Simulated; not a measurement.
# Ti (P6_3/mmc, 2 atoms in the cell): mode 6 B1g against volume, fitted and tested on a withheld row

System: Ti (P6_3/mmc, 2 atoms in the cell), 2 Ti in the cell. From the study “Ti (P6_3/mmc, 2 atoms in the cell): zone-centre modes under pressure”.

Method: DFT PBEsol, scalar-relativistic, plane waves, PAW; PAW set soft_1. Settings shared by all rows: cutoff 420 eV. These are harmonic frequencies at zero temperature: anharmonic shifts, linewidths and thermal expansion are left out. The PAW files were made for PBE; the program adapts parts of them to the functional of the run, but their partial waves stay those of PBE, an approximation that was not tested in this session. Only the zone centre was solved, so an instability at another wavevector cannot show here.

Each mode is tracked from rest by its pattern, and modes that stay within 0.3 cm⁻¹ of each other stand once; shape and atoms are relaxed in each cell where symmetry leaves them free; all runs use 18×18×12 k points and Methfessel-Paxton smearing of 0.2 eV.

Results; the value marked ? is withheld:

```
volume (Å³/atom)  mode 6 B1g (cm⁻¹)
          15.044              256.0
          15.378              243.0
          15.713              230.2
          16.047              217.5
          16.381              204.8
          16.548                  ?
          16.716              192.1
           17.05              179.5
          17.384              166.8
          17.719              153.9
```

**Question.** Fit the rows given and predict the mode 6 B1g at volume = 16.548 Å³/atom.

**Law.** A mode obeys ln ω = const − γ ln V where its Grüneisen parameter γ is constant; over this range γ drifts, so a cubic in u = ln(V/16.548) is fitted. In symbols, ln ω = c0 + c1 u + c2 u² + c3 u³, with mode 6 B1g in cm⁻¹.

**Fit.** Least squares on 9 rows gives c0 = 5.291, c1 = -3.16, c2 = -6.9226 and c3 = -18.6186.

```
volume (Å³/atom)    ln ω  computed     fit  computed − fit
          15.044  5.5452     256.0  256.05           -0.05
          15.378  5.4931     243.0  242.94            0.06
          15.713  5.4389     230.2  230.13            0.07
          16.047  5.3822     217.5  217.49            0.01
          16.381  5.3220     204.8  204.87           -0.07
          16.716  5.2580     192.1  192.17           -0.07
           17.05  5.1902     179.5  179.45            0.05
          17.384  5.1168     166.8  166.70            0.10
          17.719  5.0363     153.9  153.95           -0.05
```

At u = 0 the slope gives γ = −c1 = 3.16, and γ changes by −2 c2 = 13.8 per unit of ln V.

**Prediction.** At volume = 16.548 Å³/atom, the fit gives ln ω = 5.2910, so the law predicts 198.54 cm⁻¹. The computed value is 198.4 cm⁻¹, 0.14 below the prediction (0.1 % of it). The row lies between fitted rows, so this is an interpolation.

Wall times in the study that this comes from, which may hold more runs than are used here (PBEsol, Ti, 2 atoms, cutoff 420 eV), all on 4 threads of Intel Xeon Platinum 8581C at 2.30GHz (Emerald Rapids), shared host:

| run | k-mesh | runs | wall time |
| --- | --- | --- | --- |
| cell relaxation | 18×18×10 | 1 | 5.7 s |
| cell relaxation | 18×18×12 | 10 | 2.7 to 3.5 s each |
| DFPT phonons | 18×18×12 | 10 | 14 to 15 s each |

[Logs are printed without paths, hosts, clocks, repeated set-up lines and the standing remarks that a program may print on its own settings, such as how far it seeks lower states.]

[Hosts, paths, dates, database ids (printed as entryN), source tags and the programs' standing remarks are cut or masked in the printed files.]
